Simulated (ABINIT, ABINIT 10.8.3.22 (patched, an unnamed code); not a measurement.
**Diamond (Fd-3m, 2 atoms a cell): G0W0 on several meshes in ABINIT**

Aim: the GW shift of Diamond (Fd-3m, 2 atoms a cell) against the k mesh.

Method: LDA and many-body steps on it, plane waves, in ABINIT 10.8.3.22 (patched build).

## 1. The structure

It takes space group Fd-3m (No. 227, cubic). The conventional cell has a = 3.567 Å, b = 3.567 Å, c = 3.567 Å, α = 90.00°, β = 90.00°, γ = 90.00°. Nearest to C lie 4 C at 1.54 Å.

The cell and positions come from the Crystallography Open Database and are kept as given unless a step says otherwise.

## 2. Empty states on the mesh, 6×6×6 mesh, 82 bands

This step: ABINIT 10.8.3.22 (patched build); DFT, LDA, plane waves, norm-conserving pseudopotentials.

The sums over transitions need many empty states on a uniform mesh; this step solves for them.

run.abi

```
acell 3*1.0 Angstrom
rprim 
  -0.000000000000 1.783370000000 1.783370000000
  1.783370000000 -0.000000000000 1.783370000000
  1.783370000000 1.783370000000 0.000000000000
ntypat 1
znucl 6
natom 2
typat 1 1
xred 
  -0.000000000000 0.000000000000 0.000000000000
  0.250000000000 0.250000000000 0.250000000000
pp_dirpath "pseudos"
pseudos "C.upf"
ecut 37
ngkpt 6 6 6
nshiftk 1
shiftk 0 0 0
kptopt 1
chksymbreak 0
iscf -2
irdden 1
istwfk *1
nband 82
nbdbuf 6
tolwfr 1e-09
nstep 60
prtvol 0
indata_prefix "in"
outdata_prefix "out"
tmpdata_prefix "tmp"
```

Command:

```console
> abinit run.abi > log
```

Numbers of over 12 decimals in the logs are rounded to 6 here.

The log of the run:

```text
.Version 10.8.3.22 of ABINIT. v10.8.2 released Aug 2026.

 Symmetries : space group Fd -3 m (#227); Bravais cF (face-center cubic)
[... echo of the input left out ...]
== DATASET  1 ==================================================================
-   mpi_nproc: 1, omp_nthreads: -1 (-1 if OMP is not activated)

--- !DatasetInfo
iteration_state: {dtset: 1, }
dimensions: {natom: 2, nkpt: 16, mband: 82, nsppol: 1, nspinor: 1, nspden: 1, mpw: 869, }
cutoff_energies: {ecut:  37.0, pawecutdg:  -1.0, }
[...]
6.57540    6.57540    6.57540    6.74057    7.05613    7.05613    7.05613    7.54408
   7.54408    7.57980    7.57980    7.57980    7.59846    7.59846    7.59846    7.69686
   7.69686    7.69687
 prteigrs : prtvol=0 or 1, do not print more k-points.

== END DATASET(S) ==============================================================
================================================================================

 -outvars: echo values of variables after computation  --------
            nband          82
             nkpt          16
          spgroup         227
 [... the other variables as echoed above ...]

 Calculation completed.
```

Wall time 17 s (1 MPI rank of Arm Neoverse V2, shared host); peak memory 0.07 GiB.

Numbers from this step:

```yaml
gap: 4.162 eV
k_of_the_valence_top: 0, 0, 0
k_of_the_conduction_bottom: 0.3333, 0.3333, 0
least_direct_gap: 5.561 eV
k_points_computed: 16
lowest_point_of_the_top_converged_band_above_the_valence_top: 175.9665 eV
```

On this mesh the gap is 4.162 eV.

The density comes from a self-consistent run that is not shown.

## 3. Screening, 6×6×6 mesh, 33 bands, screening to 141.5 eV

The RPA dielectric matrix is built and inverted for each q.

This step: RPA screening on LDA, plane waves, norm-conserving pseudopotentials.

run.abi: that of step 2 with these lines changed.

```diff
@@ -20,10 +20,11 @@
 chksymbreak 0
-iscf -2
-irdden 1
 istwfk *1
-nband 82
-nbdbuf 6
-tolwfr 1e-09
-nstep 60
-prtvol 0
+occopt 1
+irdwfk 1
+optdriver 3
+nband 33
+ecuteps 5.2
+inclvkb 2
+awtr 1
+symchi 1
 indata_prefix "in"
```

Command:

```console
> abinit run.abi > log
```

The log of the run:

```text
.Version 10.8.3.22 of ABINIT. v10.8.2 released Aug 2026.

 Symmetries : space group Fd -3 m (#227); Bravais cF (face-center cubic)
[... echo of the input left out ...]
== DATASET  1 ==================================================================
-   mpi_nproc: 1, omp_nthreads: -1 (-1 if OMP is not activated)

--- !DatasetInfo
iteration_state: {dtset: 1, }
dimensions: {natom: 2, nkpt: 16, mband: 33, nsppol: 1, nspinor: 1, nspden: 1, mpw: 869, }
cutoff_energies: {ecut:  37.0, pawecutdg:  -1.0, }
electrons: {nelect:   8.00000000E+00, charge:   0.00000000E+00, occopt:   1.00000000E+00, tsmear:   1.00000000E-02, }

 SCREENING: Calculation of the susceptibility and dielectric matrices

 Based on a program developped by R.W. Godby, V. Olevano, G. Onida, and L. Reining.
 Incorporated in ABINIT by V. Olevano, G.-M. Rignanese, and M. Torrent.
.Using double precision arithmetic ; gwpc =  8

[... cell and pseudopotentials left out ...]
--------------------------------------------------------------------------------

 ==== K-mesh for the wavefunctions ====
 Number of points in the irreducible wedge :    16
[... list of points left out ...]
 Together with 48 symmetry operations and time-reversal symmetry
 yields   216 points in the full Brillouin Zone.

 ==== Q-mesh for the screening function ====
 Number of points in the irreducible wedge :    16
[... list of points left out ...]
 Together with 48 symmetry operations and time-reversal symmetry
 yields   216 points in the full Brillouin Zone.

 setmesh: FFT mesh size selected  =    20x   20x   20
          total number of points  =         8000

 vcoul_init : cutoff-mode = AUXILIARY_FUNCTION
 q-points for optical limit:   1
     1)      0.000010    0.000020    0.000030

- screening: taking advantage of time-reversal symmetry
- Maximum band index for partially occupied states nbvw = 4
- Remaining bands to be divided among processors   nbcw = 29
- Number of bands treated by each node ~29

 Number of electrons calculated from density =    8.0000; Expected =    8.0000
 average of density, n =  0.104505
 r_s =    1.3170
 omega_plasma =   31.1835 [eV]

 calculating chi0 at frequencies [eV] :
  1    0.000000E+00    0.000000E+00
  2    0.000000E+00    3.118352E+01

--------------------------------------------------------------------------------
  q-point number  1        q = ( 0.000000, 0.000000, 0.000000) [r.l.u.]
--------------------------------------------------------------------------------
[... chi0 elements left out ...]
 For q-point:  0.000010 0.000020 0.000030
  dielectric constant =   5.8468
  dielectric constant without local fields =   6.2233

  Average fulfillment of the sum rule on Im[epsilon] for q-point    1 :     72.03  [%]
[... wings left out ...]
  q-point number  2        q = ( 0.166667, 0.000000, 0.000000) [r.l.u.]
--------------------------------------------------------------------------------
[... chi0 elements left out ...]
  Average fulfillment of the sum rule on Im[epsilon] for q-point    2 :     92.18  [%]

 [... 14 further q-points ...]
```

It took 12 s on 1 MPI rank; peak memory 0.13 GiB.

This step gave:

```
ε∞ with local fields, on this mesh, along the program's q direction : 5.847
the same without local fields                                       : 6.223
plasma frequency                                                    : 31.18 eV
plane waves in the screening matrix                                 : 51
```

Local fields lower ε∞ by 6 %. On a Γ-centred mesh this coarse the value itself is usually too large, while a short band sum pulls it down.

## 4. 6×6×6

The self-energy is evaluated for the states that the input lists, and the levels follow from it, in one-shot runs by the linearised quasiparticle equation.

This step: G0W0 on LDA, plane waves, norm-conserving pseudopotentials.

run.abi: that of step 3 with these lines changed.

```diff
@@ -23,8 +23,17 @@
 irdwfk 1
-optdriver 3
+optdriver 4
 nband 33
+gwcalctyp 0
+ecutsigx 37
+symsigma 1
+nkptgw 2
+kptgw 
+  0.0000000000 0.0000000000 0.0000000000
+  0.3333333333 0.3333333333 0.0000000000
+bdgw 
+  2 7
+  3 6
 ecuteps 5.2
-inclvkb 2
-awtr 1
-symchi 1
+irdscr 1
+ppmodel 1
 indata_prefix "in"
```

Command:

```console
> abinit run.abi > log
```

The log of the run:

```text
.Version 10.8.3.22 of ABINIT. v10.8.2 released Aug 2026.

 Symmetries : space group Fd -3 m (#227); Bravais cF (face-center cubic)
[... echo of the input left out ...]
== DATASET  1 ==================================================================
-   mpi_nproc: 1, omp_nthreads: -1 (-1 if OMP is not activated)

--- !DatasetInfo
iteration_state: {dtset: 1, }
dimensions: {natom: 2, nkpt: 16, mband: 33, nsppol: 1, nspinor: 1, nspden: 1, mpw: 869, }
cutoff_energies: {ecut:  37.0, pawecutdg:  -1.0, }
electrons: {nelect:   8.00000000E+00, charge:   0.00000000E+00, occopt:   1.00000000E+00, tsmear:   1.00000000E-02, }

 SIGMA: Calculation of the GW corrections

 Based on a program developped by R.W. Godby, V. Olevano, G. Onida, and L. Reining.
 Incorporated in ABINIT by V. Olevano, G.-M. Rignanese, and M. Torrent.
.Using double precision arithmetic ; gwpc =  8

[... cell and pseudopotentials left out ...]
--------------------------------------------------------------------------------

 ==== K-mesh for the wavefunctions ====
 Number of points in the irreducible wedge :    16
[... list of points left out ...]
 Together with 48 symmetry operations and time-reversal symmetry
 yields   216 points in the full Brillouin Zone.

 ==== Q-mesh for screening function ====
 Number of points in the irreducible wedge :    16
[... list of points left out ...]
 Together with 48 symmetry operations and time-reversal symmetry
 yields   216 points in the full Brillouin Zone.

 vcoul_init : cutoff-mode = AUXILIARY_FUNCTION
 q-points for optical limit:   1
     1)      0.000010    0.000020    0.000030
 setmesh: FFT mesh size selected  =    32x   32x   32
          total number of points  =        32768

 Number of electrons calculated from density =    8.0000; Expected =    8.0000
 average of density, n =  0.104505
 r_s =    1.3170
 omega_plasma =   31.1835 [eV]

 === KS Band Gaps ===
  >>>> For spin  1
   Minimum direct gap =   5.5609 [eV], located at k-point      :   0.0000  0.0000  0.0000
   Fundamental gap    =   4.1619 [eV], Top of valence bands at :   0.0000  0.0000  0.0000
                                       Bottom of conduction at :   0.3333  0.3333  0.0000
 SIGMA fundamental parameters:
 PLASMON POLE MODEL  1
 number of plane-waves for SigmaX                  869
 number of plane-waves for SigmaC and W             51
 number of plane-waves for wavefunctions           869
 number of bands                                    33
 number of independent spin polarizations            1
 number of spinorial components                      1
 number of k-points in IBZ                          16
 number of q-points in IBZ                          16
 number of symmetry operations                      48
 number of k-points in BZ                          216
 number of q-points in BZ                          216
 number of frequencies for dSigma/dE                 9
 frequency step for dSigma/dE [eV]                0.25
 number of omega for Sigma on real axis              0
 max omega for Sigma on real axis  [eV]           0.00
 zcut for avoiding poles [eV]                     0.10

 EPSILON^-1 parameters (SCR file):
 dimension of the eps^-1 matrix on file             51
 dimension of the eps^-1 matrix used                51
 number of plane-waves for wavefunctions           869
 number of bands                                    33
 number of q-points in IBZ                          16
 number of frequencies                               2
 number of real frequencies                          1
 number of imag frequencies                          1

 matrix elements of self-energy operator (all in [eV])

 Perturbative Calculation

--- !SelfEnergy_ee
iteration_state: {dtset: 1, }
kpoint     : [   0.000,    0.000,    0.000, ]
spin       : 1
KS_gap     :    5.561
QP_gap     :    7.289
Delta_QP_KS:    1.728
data: !SigmaeeData |
     Band     E0 <VxcDFT>   SigX SigC(E0)      Z dSigC/dE  Sig(E)    E-E0       E
        2  10.035 -16.825 -19.311   1.997   0.832  -0.202 -17.231  -0.407   9.628
        3  10.035 -16.825 -19.311   1.997   0.832  -0.202 -17.231  -0.407   9.628
        4  10.035 -16.825 -19.311   1.997   0.832  -0.202 -17.231  -0.407   9.628
        5  15.596 -15.621  -9.487  -4.549   0.833  -0.200 -14.300   1.321  16.917
        6  15.596 -15.621  -9.487  -4.549   0.833  -0.200 -14.300   1.321  16.917
        7  15.596 -15.621  -9.487  -4.549   0.833  -0.200 -14.300   1.321  16.917

--- !SelfEnergy_ee
iteration_state: {dtset: 1, }
kpoint     : [   0.333,    0.333,    0.000, ]
spin       : 1
KS_gap     :    9.488
QP_gap     :   11.203
Delta_QP_KS:    1.715
data: !SigmaeeData |
     Band     E0 <VxcDFT>   SigX SigC(E0)      Z dSigC/dE  Sig(E)    E-E0       E
        3   4.709 -15.944 -20.324   3.444   0.818  -0.223 -16.709  -0.765   3.944
        4   4.709 -15.944 -20.324   3.444   0.818  -0.223 -16.709  -0.765   3.944
        5  14.197 -14.412  -8.811  -4.472   0.841  -0.188 -13.462   0.950  15.147
        6  17.756 -13.422  -7.015  -5.201   0.842  -0.188 -12.407   1.015  18.771

== END DATASET(S) ==============================================================
================================================================================

 -outvars: echo values of variables after computation  --------
           etotal      0.0000000000E+00
            nband          33
             nkpt          16
          spgroup         227
 [... the other variables as echoed above ...]

 Calculation completed.
```

It took 2.7 s on 1 MPI rank; peak memory 0.14 GiB.

This step gave:

```
G0W0 gap on the points computed              : 5.519 eV
starting gap on the mesh                     : 4.162 eV
k of the valence top                         : 0, 0, 0
k of the conduction bottom                   : 0.3333, 0.3333, 0
Z at the valence top                         : 0.832
Z at the conduction bottom                   : 0.841
least direct G0W0 gap on the computed points : 7.289 eV
```

The gap on the mesh goes from 4.16 eV to 5.52 eV, a correction of +1.36 eV.

## 5. Empty states on the mesh, 4×4×4 mesh, 37 bands

This step: DFT, LDA, plane waves, norm-conserving pseudopotentials.

run.abi

```
acell 3*1.0 Angstrom
rprim 
  -0.000000000000 1.783370000000 1.783370000000
  1.783370000000 -0.000000000000 1.783370000000
  1.783370000000 1.783370000000 0.000000000000
ntypat 1
znucl 6
natom 2
typat 1 1
xred 
  -0.000000000000 0.000000000000 0.000000000000
  0.250000000000 0.250000000000 0.250000000000
pp_dirpath "pseudos"
pseudos "C.upf"
ecut 37
ngkpt 4 4 4
nshiftk 1
shiftk 0 0 0
kptopt 1
chksymbreak 0
iscf -2
irdden 1
istwfk *1
nband 37
nbdbuf 4
tolwfr 1e-09
nstep 60
prtvol 0
indata_prefix "in"
outdata_prefix "out"
tmpdata_prefix "tmp"
```

Command:

```console
> abinit run.abi > log
```

The log of the run:

```text
.Version 10.8.3.22 of ABINIT. v10.8.2 released Aug 2026.

 Symmetries : space group Fd -3 m (#227); Bravais cF (face-center cubic)
[... echo of the input left out ...]
== DATASET  1 ==================================================================
-   mpi_nproc: 1, omp_nthreads: -1 (-1 if OMP is not activated)

--- !DatasetInfo
iteration_state: {dtset: 1, }
dimensions: {natom: 2, nkpt: 8, mband: 37, nsppol: 1, nspinor: 1, nspden: 1, mpw: 869, }
cutoff_energies: {ecut:  37.0, pawecutdg:  -1.0, }
[...]
2.09089    2.09089    2.87710    2.87710    2.87710    3.03591    3.03591    3.11370
   3.11370    3.11370    3.25956    3.25956    3.25956    3.55640    4.02589    4.02589
   4.02589    4.24417    4.24485    4.25100    4.26271
 prteigrs : prtvol=0 or 1, do not print more k-points.

== END DATASET(S) ==============================================================
================================================================================

 -outvars: echo values of variables after computation  --------
            nband          37
             nkpt           8
          spgroup         227
 [... the other variables as echoed above ...]

 Calculation completed.
```

Wall time 3.4 s (1 MPI rank); peak memory 0.06 GiB.

Numbers from this step:

| Property | Result |
| --- | --- |
| gap | 4.444 eV |
| k of the valence top | 0, 0, 0 |
| k of the conduction bottom | 0.25, 0.25, 0 |
| least direct gap | 5.561 eV |
| k points computed | 8 |
| lowest point of the top converged band, above the valence top | 87.6756 eV |

On this mesh the gap is 4.444 eV.

## 6. Screening, 4×4×4 mesh, 33 bands, screening to 141.5 eV

This step: RPA screening on LDA, plane waves, norm-conserving pseudopotentials.

run.abi: that of step 5 with these lines changed.

```diff
@@ -20,10 +20,11 @@
 chksymbreak 0
-iscf -2
-irdden 1
 istwfk *1
-nband 37
-nbdbuf 4
-tolwfr 1e-09
-nstep 60
-prtvol 0
+occopt 1
+irdwfk 1
+optdriver 3
+nband 33
+ecuteps 5.2
+inclvkb 2
+awtr 1
+symchi 1
 indata_prefix "in"
```

Command:

```console
> abinit run.abi > log
```

The log of the run:

```text
.Version 10.8.3.22 of ABINIT. v10.8.2 released Aug 2026.

 Symmetries : space group Fd -3 m (#227); Bravais cF (face-center cubic)
[... echo of the input left out ...]
== DATASET  1 ==================================================================
-   mpi_nproc: 1, omp_nthreads: -1 (-1 if OMP is not activated)

--- !DatasetInfo
iteration_state: {dtset: 1, }
dimensions: {natom: 2, nkpt: 8, mband: 33, nsppol: 1, nspinor: 1, nspden: 1, mpw: 869, }
cutoff_energies: {ecut:  37.0, pawecutdg:  -1.0, }
electrons: {nelect:   8.00000000E+00, charge:   0.00000000E+00, occopt:   1.00000000E+00, tsmear:   1.00000000E-02, }

 SCREENING: Calculation of the susceptibility and dielectric matrices

 Based on a program developped by R.W. Godby, V. Olevano, G. Onida, and L. Reining.
 Incorporated in ABINIT by V. Olevano, G.-M. Rignanese, and M. Torrent.
.Using double precision arithmetic ; gwpc =  8

[... cell and pseudopotentials left out ...]
--------------------------------------------------------------------------------

 ==== K-mesh for the wavefunctions ====
 Number of points in the irreducible wedge :     8
[... list of points left out ...]
 Together with 48 symmetry operations and time-reversal symmetry
 yields    64 points in the full Brillouin Zone.

 ==== Q-mesh for the screening function ====
 Number of points in the irreducible wedge :     8
[... list of points left out ...]
 Together with 48 symmetry operations and time-reversal symmetry
 yields    64 points in the full Brillouin Zone.

 setmesh: FFT mesh size selected  =    20x   20x   20
          total number of points  =         8000

 vcoul_init : cutoff-mode = AUXILIARY_FUNCTION
 q-points for optical limit:   1
     1)      0.000010    0.000020    0.000030

- screening: taking advantage of time-reversal symmetry
- Maximum band index for partially occupied states nbvw = 4
- Remaining bands to be divided among processors   nbcw = 29
- Number of bands treated by each node ~29

 Number of electrons calculated from density =    8.0000; Expected =    8.0000
 average of density, n =  0.104505
 r_s =    1.3170
 omega_plasma =   31.1835 [eV]

 calculating chi0 at frequencies [eV] :
  1    0.000000E+00    0.000000E+00
  2    0.000000E+00    3.118352E+01

--------------------------------------------------------------------------------
  q-point number  1        q = ( 0.000000, 0.000000, 0.000000) [r.l.u.]
--------------------------------------------------------------------------------
[... chi0 elements left out ...]
 For q-point:  0.000010 0.000020 0.000030
  dielectric constant =   7.0248
  dielectric constant without local fields =   7.4682

  Average fulfillment of the sum rule on Im[epsilon] for q-point    1 :     72.33  [%]
[... wings left out ...]
  q-point number  2        q = ( 0.250000, 0.000000, 0.000000) [r.l.u.]
--------------------------------------------------------------------------------
[... chi0 elements left out ...]
  Average fulfillment of the sum rule on Im[epsilon] for q-point    2 :     89.18  [%]

 [... 6 further q-points ...]
```

The job ended after 2.3 s (1 MPI rank; peak memory 0.09 GiB).

This step gave:

```yaml
eps_infinity_with_local_fields_on_this_mesh_along_the_program_s_q_direction: 7.025
the_same_without_local_fields: 7.468
plasma_frequency: 31.18 eV
plane_waves_in_the_screening_matrix: 51
```

[end of part 1 of 2]

[Paths, hosts, dates, memory and timing lines, banners, echoed tables and standing remarks are left out of the program output.]

[Logs are printed without paths, hosts, clocks, repeated set-up lines and the standing remarks that a program may print on its own settings, such as how far it seeks lower states.]

[Runs of the session that timed out or met a known fault of the program may be left out.]

[Hosts, paths, dates, database ids (printed as entryN), source tags and the programs' standing remarks are cut or masked in the printed files.]

[G0W0 gaps are taken among the corrected bands and points alone; a level outside them can change the order at an edge.]

[Where the unnamed code stands beside ABINIT at settings called matched, ABINIT's density can come from a denser mesh and the files from another edition; pairs whose starting gaps differed by over 0.03 eV were left out, so agreement reads better than it is.]
